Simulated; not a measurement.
# TlCl (Fm-3m): a volume series of phonon spectra

Wanted: mode Grüneisen parameters of TlCl and a free-energy fit over volumes. The starting cell is a computed one from a database.

Calculated with an electronic-structure code; DFT LDA, scalar-relativistic, plane waves, PAW.

This is a report of a sequence of runs, with most program output left out.

## Step 1: Starting point

Symmetry: Fm-3m, No. 225, cubic system. Conventional cell: a = 6.439 Å, b = 6.439 Å, c = 6.439 Å, α = 90.00°, β = 90.00°, γ = 90.00°. Nearest to Tl lie 6 Cl at 3.22 Å. Cl has 6 Tl at 3.22 Å nearest. Farther neighbours and most contacts between anions are not listed.

## Step 2: A first coarse run

A cheap single point shows whether the cell is a metal or an insulator and how far it is from rest; that sets the k-mesh and the occupations of what follows.

Input file input.yaml:

```yaml
crystal:
  lattice:
    - [0.0, 3.2195507644, 3.2195507644]
    - [3.2195507644, 0.0, 3.2195507644]
    - [3.2195507644, 3.2195507644, 0.0]
  atoms:
    - { symbol: Tl, position: [0.0, 0.0, 0.0] }
    - { symbol: Cl, position: [0.5, 0.5, 0.5] }
kpoints:
  mp_grid: { grid: [6, 6, 6] }
hamiltonian:
  xc: lda
scf:
  occupations: { method: gaussian, width: 0.1 }
output:
  forces: true
  stress: true
  eigenvalues: true
```

Command:

```console
dft run input.yaml --threads 2 --pin off --max-ram 5120MiB --backend cpu --events-out ev --progress --plain --runs-dir out
```

Wall time 1.1 s (2 threads of Arm Neoverse V2, shared host); peak memory 0.28 GiB.

Numbers from this step:

```
pressure          : -2.530 GPa
gap on the k-mesh : 2.168 eV
volume per atom   : 33.37 Å³
```

The start is under -2.5 GPa at this level and looks like an insulator or semiconductor on this mesh.

## Step 3: Relaxation

Phonons are second derivatives about a minimum, so cell and atoms are relaxed first, inside the symmetry of the start.

input.yaml, the sections that differ from step 2:

```yaml
kpoints:
  mp_grid: { grid: [8, 8, 8] }
scf:
  occupations: { method: gaussian, width: 0.02 }
output:
  forces: true
  stress: true
  eigenvalues: true
  write_density: true
  write_potential: true
  elf: true
  volumetric_format: npy
relax:
  adjacent_minimum: "off"
  f_tol: 0.005
  max_steps: 80
  cell: { stress_tol: 0.05 }
# crystal, hamiltonian: as in step 2
```

Wall time 4.5 s (2 threads); peak memory 0.33 GiB; 8.6 s of CPU time.

Relaxation path:

```csv
step,energy less that of the first step (eV),largest force component (eV/Å),pressure (GPa),volume (Å³)
1,0.0000,0.0000,-2.53,66.74
2,-0.0570,0.0000,-1.03,61.83
3,-0.0645,0.0000,0.32,58.88
4,-0.0650,0.0000,0.00,59.49
5*,-0.0644,0.0000,0.00,59.49
```

Relaxation steps marked * repeat the geometry before them on a plane-wave basis chosen anew for their cell, so energy and pressure can jump there.

Forces are held to the 48 operations that the run works with; a distortion that breaks them can't arise in this run.

| conventional cell, symmetrised | before | after | change |
| --- | --- | --- | --- |
| a (Å) | 6.439 | 6.197 | -3.8 % |
| b (Å) | 6.439 | 6.197 | -3.8 % |
| c (Å) | 6.439 | 6.197 | -3.8 % |
| volume (Å³/atom) | 33.37 | 29.75 | -10.9 % |

Final coordinates:

```cif
data_structure
_symmetry_space_group_name_H-M 'P 1'
_symmetry_Int_Tables_number 1
_cell_length_a 4.3818
_cell_length_b 4.3818
_cell_length_c 4.3818
_cell_angle_alpha 60.000
_cell_angle_beta 60.000
_cell_angle_gamma 60.000
_cell_volume 59.49
loop_
_atom_site_label
_atom_site_type_symbol
_atom_site_fract_x
_atom_site_fract_y
_atom_site_fract_z
_atom_site_occupancy
Tl1 Tl 0.00000 0.00000 0.00000 1
Cl2 Cl 0.50000 0.50000 0.50000 1
```

Numbers from this step:

```
pressure          : -0.002287 GPa
gap on the k-mesh : 1.725 eV
volume per atom   : 29.75 Å³
```

Valence density in the ac plane of the conventional cell at fractional y = 0.000, with atoms of Tl and Cl within 0.2 Å of it. It is the smooth field of the valence electrons, not physical close to the nuclei.

Ten steps, logarithmic in the rise over the least value, from '0' (0.0 e/Å³) to '9' (7.8 e/Å³), each cell a mean:
```
98631356566422479
76421245665311357
54210123443100234
22100012221000012
21100012221000012
43210124443100134
65421246775311356
56531368997422466
36532368997422465
66421357886422356
54311135664211245
32100013332100123
21000011211000011
32100012332100123
65310134554211246
87521246665312468
98632356356422579
```
Columns run along a (6.2 Å), rows up along c (6.2 Å), edges of the conventional cell, whose origin can differ from the input's. Atoms in or near the plane, at fractional coordinates: Tl at (0.00, 0.00), Tl at (0.50, 0.50), Cl at (0.50, 0.00), Cl at (0.00, 0.50).

ELF in the ac plane of the conventional cell at fractional y = 0.000, with atoms of Tl and Cl within 0.2 Å of it. It is the smooth field of the valence electrons, not physical close to the nuclei.

Ten even steps from '0' (0.02) to '9' (0.85), each cell a mean:
```
02431699689832430
34421599999721343
44310268987410234
21100013332100012
32100011211000123
88620134443201478
99841244334312799
69961342003413898
48961341003423996
89951343124413899
99830244444311699
65310123332100256
11000001111000011
32200135664200123
44420389998611344
13421599899821442
01431698469832430
```
Columns run along a (6.2 Å), rows up along c (6.2 Å), edges of the conventional cell, whose origin can differ from the input's. Atoms in or near the plane, at fractional coordinates: Tl at (0.00, 0.00), Tl at (0.50, 0.50), Cl at (0.50, 0.00), Cl at (0.00, 0.50).

Electrostatic potential energy in the ac plane of the conventional cell at fractional y = 0.000, with atoms of Tl and Cl within 0.2 Å of it. With pseudopotentials it is smooth inside the atoms' cores, unlike the true potential.

Ten even steps from '_' (-43 eV) to '@' (9 eV), each cell a mean:
```
____==%%@@@@**..____==%%@@@@**..__
..--**@@@@@@%%++--==##@@@@@@%%==..
**##%%@@@@@@@@@@%%%%@@@@@@@@@@%%**
@@@@@@@@@@@@@@@@@@@@@@@@@@@@@@@@@@
@@@@@@@@@@@@@@@@@@@@@@@@@@@@@@@@@@
%%@@@@@@@@@@%%##**##%%@@@@@@@@@@%%
--++%%@@@@@@**--..::++%%@@@@@@##==
__..##@@@@%%==______::##@@@@%%==__
____**@@@@%%--__..__..**@@@@%%--__
__--##@@@@%%++..____--##@@@@@@++..
**##@@@@@@@@%%++--==**%%@@@@@@%%**
@@@@@@@@@@@@@@%%%%%%@@@@@@@@@@@@@@
@@@@@@@@@@@@@@@@@@@@@@@@@@@@@@@@@@
%%%%@@@@@@@@@@@@@@@@@@@@@@@@@@@@%%
--++%%@@@@@@@@##**##%%@@@@@@%%**==
__..++%%@@@@##--__..++@@@@@@##--__
..__--%%@@@@**______--%%@@@@**..__
```
Columns run along a (6.2 Å; values clipped at the 3rd and 97th percentile), rows up along c (6.2 Å), edges of the conventional cell, whose origin can differ from the input's. Atoms in or near the plane, at fractional coordinates: Tl at (0.00, 0.00), Tl at (0.50, 0.50), Cl at (0.50, 0.00), Cl at (0.00, 0.50).

The relaxation ends with a pressure of 0.00 GPa.

## Step 4: A second relaxation

The relaxation is run once more from where the first one ended, as the script does after a large change of volume or of the gap, with mesh and occupations reviewed.

Changes to input.yaml since step 3:

```diff
@@ -2,5 +2,5 @@
   lattice:
-    - [0.0, 3.2195507644, 3.2195507644]
-    - [3.2195507644, 0.0, 3.2195507644]
-    - [3.2195507644, 3.2195507644, 0.0]
+    - [0.0, 3.0984315635, 3.0984315635]
+    - [3.0984315635, 0.0, 3.0984315635]
+    - [3.0984315635, 3.0984315635, 0.0]
   atoms:
```

It took 1.7 s on 2 threads; peak memory 0.31 GiB.

Little changed from the start: no atom moved by 0.005 Å and no cell edge by 0.1 %.

This step gave:

```yaml
pressure: -0.002286 GPa
```

Valence density in the ac plane of the conventional cell at fractional y = 0.000, with atoms of Tl and Cl within 0.2 Å of it. It is the smooth field of the valence electrons, not physical close to the nuclei.

Ten steps, logarithmic in the rise over the least value, from '0' (0.0 e/Å³) to '9' (7.8 e/Å³), each cell a mean:
```
98631356566422479
76421245665311357
54210123443100234
22100012221000012
21100012221000012
43210124443100134
65421246775311356
56531368997422466
36532368997422465
66421357886422356
54311135664211245
32100013332100123
21000011211000011
32100012332100123
65310134554211246
87521246665312468
98632356356422579
```
Columns run along a (6.2 Å), rows up along c (6.2 Å), edges of the conventional cell, whose origin can differ from the input's. Atoms in or near the plane, at fractional coordinates: Tl at (0.00, 0.00), Tl at (0.50, 0.50), Cl at (0.50, 0.00), Cl at (0.00, 0.50).

ELF in the ac plane of the conventional cell at fractional y = 0.000, with atoms of Tl and Cl within 0.2 Å of it. It is the smooth field of the valence electrons, not physical close to the nuclei.

Values, 9 rows by 16 columns, each cell a mean:
```
0.16 0.31 0.40 0.22 0.20 0.66 0.84 0.75 0.71 0.83 0.79 0.37 0.16 0.34 0.37 0.20
0.32 0.30 0.23 0.10 0.08 0.28 0.49 0.59 0.61 0.54 0.38 0.13 0.07 0.18 0.27 0.31
0.42 0.37 0.24 0.09 0.05 0.12 0.20 0.24 0.25 0.22 0.16 0.07 0.05 0.17 0.32 0.41
0.79 0.83 0.73 0.32 0.14 0.32 0.40 0.29 0.26 0.35 0.38 0.20 0.17 0.59 0.82 0.82
0.50 0.79 0.82 0.42 0.17 0.36 0.32 0.07 0.06 0.20 0.40 0.24 0.23 0.71 0.84 0.62
0.82 0.80 0.66 0.26 0.12 0.29 0.38 0.35 0.33 0.38 0.35 0.17 0.14 0.51 0.76 0.81
0.29 0.24 0.15 0.05 0.04 0.10 0.17 0.21 0.22 0.19 0.13 0.05 0.04 0.11 0.21 0.28
0.35 0.35 0.29 0.14 0.10 0.39 0.64 0.73 0.74 0.69 0.52 0.20 0.09 0.23 0.34 0.36
0.11 0.24 0.40 0.23 0.22 0.70 0.85 0.69 0.58 0.80 0.81 0.40 0.17 0.36 0.35 0.12
```
Columns run along a (6.2 Å), rows up along c (6.2 Å), edges of the conventional cell, whose origin can differ from the input's. Atoms in or near the plane, at fractional coordinates: Tl at (0.00, 0.00), Tl at (0.50, 0.50), Cl at (0.50, 0.00), Cl at (0.00, 0.50).

Electrostatic potential energy in the ac plane of the conventional cell at fractional y = 0.000, with atoms of Tl and Cl within 0.2 Å of it. With pseudopotentials it is smooth inside the atoms' cores, unlike the true potential.

Ten even steps from '_' (-43 eV) to '@' (9 eV), each cell a mean:
```
____==%%@@@@**..____==%%@@@@**..__
..--**@@@@@@%%++--==##@@@@@@%%==..
**##%%@@@@@@@@@@%%%%@@@@@@@@@@%%**
@@@@@@@@@@@@@@@@@@@@@@@@@@@@@@@@@@
@@@@@@@@@@@@@@@@@@@@@@@@@@@@@@@@@@
%%@@@@@@@@@@%%##**##%%@@@@@@@@@@%%
--++%%@@@@@@**--..::++%%@@@@@@##==
__..##@@@@%%==______::##@@@@%%==__
____**@@@@%%--__..__..**@@@@%%--__
__--##@@@@%%++..____--##@@@@@@++..
**##@@@@@@@@%%++--==**%%@@@@@@%%**
@@@@@@@@@@@@@@%%%%%%@@@@@@@@@@@@@@
@@@@@@@@@@@@@@@@@@@@@@@@@@@@@@@@@@
%%%%@@@@@@@@@@@@@@@@@@@@@@@@@@@@%%
--++%%@@@@@@@@##**##%%@@@@@@%%**==
__..++%%@@@@##--__..++@@@@@@##--__
..__--%%@@@@**______--%%@@@@**..__
```
Columns run along a (6.2 Å; values clipped at the 3rd and 97th percentile), rows up along c (6.2 Å), edges of the conventional cell, whose origin can differ from the input's. Atoms in or near the plane, at fractional coordinates: Tl at (0.00, 0.00), Tl at (0.50, 0.50), Cl at (0.50, 0.00), Cl at (0.00, 0.50).

## Step 5: Relaxing to small residual forces and stress

The relaxation is repeated with tighter thresholds on force and stress, since phonons are sensitive to what is left; a change of mesh or smearing in the input moves the cell too.

input.yaml, the sections that differ from step 4:

```yaml
scf:
  occupations: { method: fixed }
output:
  forces: true
  stress: true
  eigenvalues: true
relax:
  adjacent_minimum: "off"
  f_tol: 0.001
  max_steps: 60
  cell: { stress_tol: 0.01 }
# crystal, kpoints, hamiltonian: as in step 4
```

Wall time 1.6 s (2 threads); peak memory 0.3 GiB; 3 s of CPU time.

Little changed from the start: no atom moved by 0.005 Å and no cell edge by 0.1 %.

Numbers from this step:

```yaml
pressure: -0.002285 GPa
```

The residual pressure is -0.0023 GPa, small enough for phonons.

## Step 6: Lattice dynamics at this volume, V/V0 1

The same q-mesh and k-mesh are kept at every volume, so that much of their error can cancel in the differences.

input.yaml, the sections that differ from step 5:

```yaml
output:
  eigenvalues: true
phonons:
  method: dfpt
  dielectric: true
  rigid_motions: translations
  qmesh: [4, 4, 4]
  temperatures: { t_max: 1000, t_step: 50 }
  qpath:
    path:
      - [[0.0, 0.0, 0.0], [0.5, 0.0, 0.5], [0.625, 0.25, 0.625]]
      - [[0.375, 0.375, 0.75], [0.0, 0.0, 0.0], [0.5, 0.5, 0.5], [0.5, 0.25, 0.75], [0.5, 0.0, 0.5]]
    npoints: 10
# crystal, kpoints, hamiltonian, scf: as in step 5
# relax: removed
```

The job ended after 3 min (2 threads; peak memory 1.1 GiB).

Numbers from this step:

```
Γ frequencies                : 0, 0, 0, 89.37, 89.37, 89.37 cm⁻¹ (negative: imaginary)
lowest frequency on the path : -14.32 cm⁻¹
point group                  : m-3m
highest frequency            : 167.3 cm⁻¹
```

LO-TO term included. Phonon branches along the path, in cm⁻¹:

| point | branch 1 | branch 2 | branch 3 | branch 4 | branch 5 | branch 6 |
| --- | --- | --- | --- | --- | --- | --- |
| Γ | 0 | 0 | 0 | 89 | 89 | 166 |
| halfway | 13 | 13 | 58 | 89 | 89 | 146 |
| X | -14 | 12 | 12 | 70 | 82 | 82 |
| halfway | 14 | 24 | 30 | 72 | 88 | 98 |
| U | 26 | 34 | 48 | 78 | 104 | 126 |
| jump to K | 26 | 34 | 48 | 78 | 104 | 126 |
| halfway | 18 | 35 | 57 | 92 | 121 | 161 |
| Γ | 0 | 0 | 0 | 89 | 89 | 166 |
| halfway | 30 | 30 | 48 | 112 | 112 | 167 |
| L | 38 | 38 | 71 | 128 | 128 | 164 |
| halfway | 37 | 39 | 59 | 108 | 114 | 150 |
| W | 17 | 17 | 50 | 78 | 78 | 138 |
| halfway | 16 | 18 | 40 | 73 | 83 | 114 |
| X | -14 | 12 | 12 | 70 | 82 | 82 |

Tetrahedra on 20 20 20, mean over bins of 2 cm⁻¹. The phonon density of states by wavenumber; read off at these points:

wavenumber (cm⁻¹), phonon density of states (1/cm⁻¹/cell) and a bar:
```
    -15.0      0.000 
    -11.0      0.000 
     -5.0      0.000 
     -1.0      0.000 
      5.0      0.001 
      9.0      0.002 
     15.0      0.021 ####
     19.0      0.057 ##########
     25.0      0.066 ############
     29.0      0.066 ############
     35.0      0.103 ###################
     37.0      0.166 ##############################
     39.0      0.152 ############################
     45.0      0.017 ###
     49.0      0.032 ######
     53.0      0.040 #######
     57.0      0.067 ############
     59.0      0.049 #########
     63.0      0.034 ######
     69.0      0.006 #
     73.0      0.005 #
     79.0      0.017 ###
     83.0      0.033 ######
     89.0      0.053 ##########
     93.0      0.062 ###########
     99.0      0.044 ########
    103.0      0.040 #######
    107.0      0.038 #######
    113.0      0.038 #######
    117.0      0.039 #######
    123.0      0.044 ########
    127.0      0.043 ########
    133.0      0.012 ##
    137.0      0.016 ###
    143.0      0.023 ####
    147.0      0.023 ####
    153.0      0.024 ####
    157.0      0.024 ####
    163.0      0.027 #####
    167.0      0.022 ####
```

Phonopy on the run's constants, 15x15x15 mesh, Gaussian sigma 2.0 cm⁻¹. The modes by wavenumber; read off at these points; values in 1/cm⁻¹/cell:

```
wavenumber (cm⁻¹)       Cl       Tl
            -15.0        0        0
            -10.0   2.3e-4   2.1e-4
             -5.0   1.3e-4   1.2e-4
              0.0   2.7e-5   1.5e-4
              5.0   5.5e-5   3.6e-4
             10.0   6.8e-4  0.00372
             15.0  0.00490   0.0220
             20.0   0.0109   0.0465
             22.3   0.0117   0.0510
             25.0   0.0108   0.0519
             30.0  0.00693   0.0614
             35.0  0.00600    0.111
             37.4  0.00406    0.135
             40.0  0.00199   0.0812
             45.0  0.00175   0.0177
             50.0  0.00224   0.0317
             55.0  0.00306   0.0484
             57.6  0.00291   0.0519
             60.0  0.00226   0.0456
             65.0   7.5e-4   0.0196
             70.0  0.00116  0.00568
             75.0  0.00584  0.00359
             80.0   0.0151  0.00593
             85.0   0.0309  0.00861
             90.0   0.0461  0.00953
             91.6   0.0485  0.00923
             95.0   0.0439  0.00689
            100.0   0.0399  0.00448
            105.0   0.0350  0.00307
            110.0   0.0334  0.00187
            115.0   0.0354  0.00151
            120.0   0.0435  0.00106
            121.8   0.0449   9.2e-4
            125.0   0.0427   5.4e-4
            130.0   0.0180   2.2e-4
            135.0   0.0158   2.8e-4
            140.0   0.0192   1.9e-4
            145.0   0.0237   2.3e-4
            150.0   0.0230   2.7e-4
            155.0   0.0231   4.0e-4
            160.0   0.0246   8.2e-4
            163.4   0.0251  0.00145
            165.0   0.0236  0.00178
            170.0  0.00290   3.3e-4
            175.0        0        0
```

Born charge (rows field, columns displacement) (e), principal values of the symmetric part by kind of site:

```csv
atom,atoms with these values,low,middle,high,mean
Tl1,1,1.93,1.93,1.93,1.93
Cl2,1,-1.93,-1.93,-1.93,-1.93
```

In full for Cl2:

```
-1.93  0.00  0.00
 0.00 -1.93  0.00
 0.00  0.00 -1.93
```

ε∞:

```
5.17 0.00 0.00
0.00 5.17 0.00
0.00 0.00 5.17
```

No LO-TO term. The modes at Γ (shares of kinetic energy by element, %):

```csv
mode,frequency (cm⁻¹),symmetry,Tl %,Cl %
1,0.0,T1u,85,15
2,0.0,T1u,85,15
3,0.0,T1u,85,15
4,89.4,T1u,15,85
5,89.4,T1u,15,85
6,89.4,T1u,15,85
```

Displacements in mode 6 (89.4 cm⁻¹), the largest set to 1:
```
Tl1  0.00  0.03 -0.17
Cl2  0.00 -0.18  1.00
```

The lowest solved frequency is -14.3 cm⁻¹, so the cell is unstable here and gives no valid free energy.

(Continued in part 2 of 2.)

[Logs are printed without paths, hosts, clocks, repeated set-up lines and the standing remarks that a program may print on its own settings, such as how far it seeks lower states.]

[Hosts, paths, dates, database ids (printed as entryN), source tags and the programs' standing remarks are cut or masked in the printed files.]

[A step with changed settings may run another functional than the one named; its input shows which.]

[Of the runs on displaced cells, only some may be shown.]
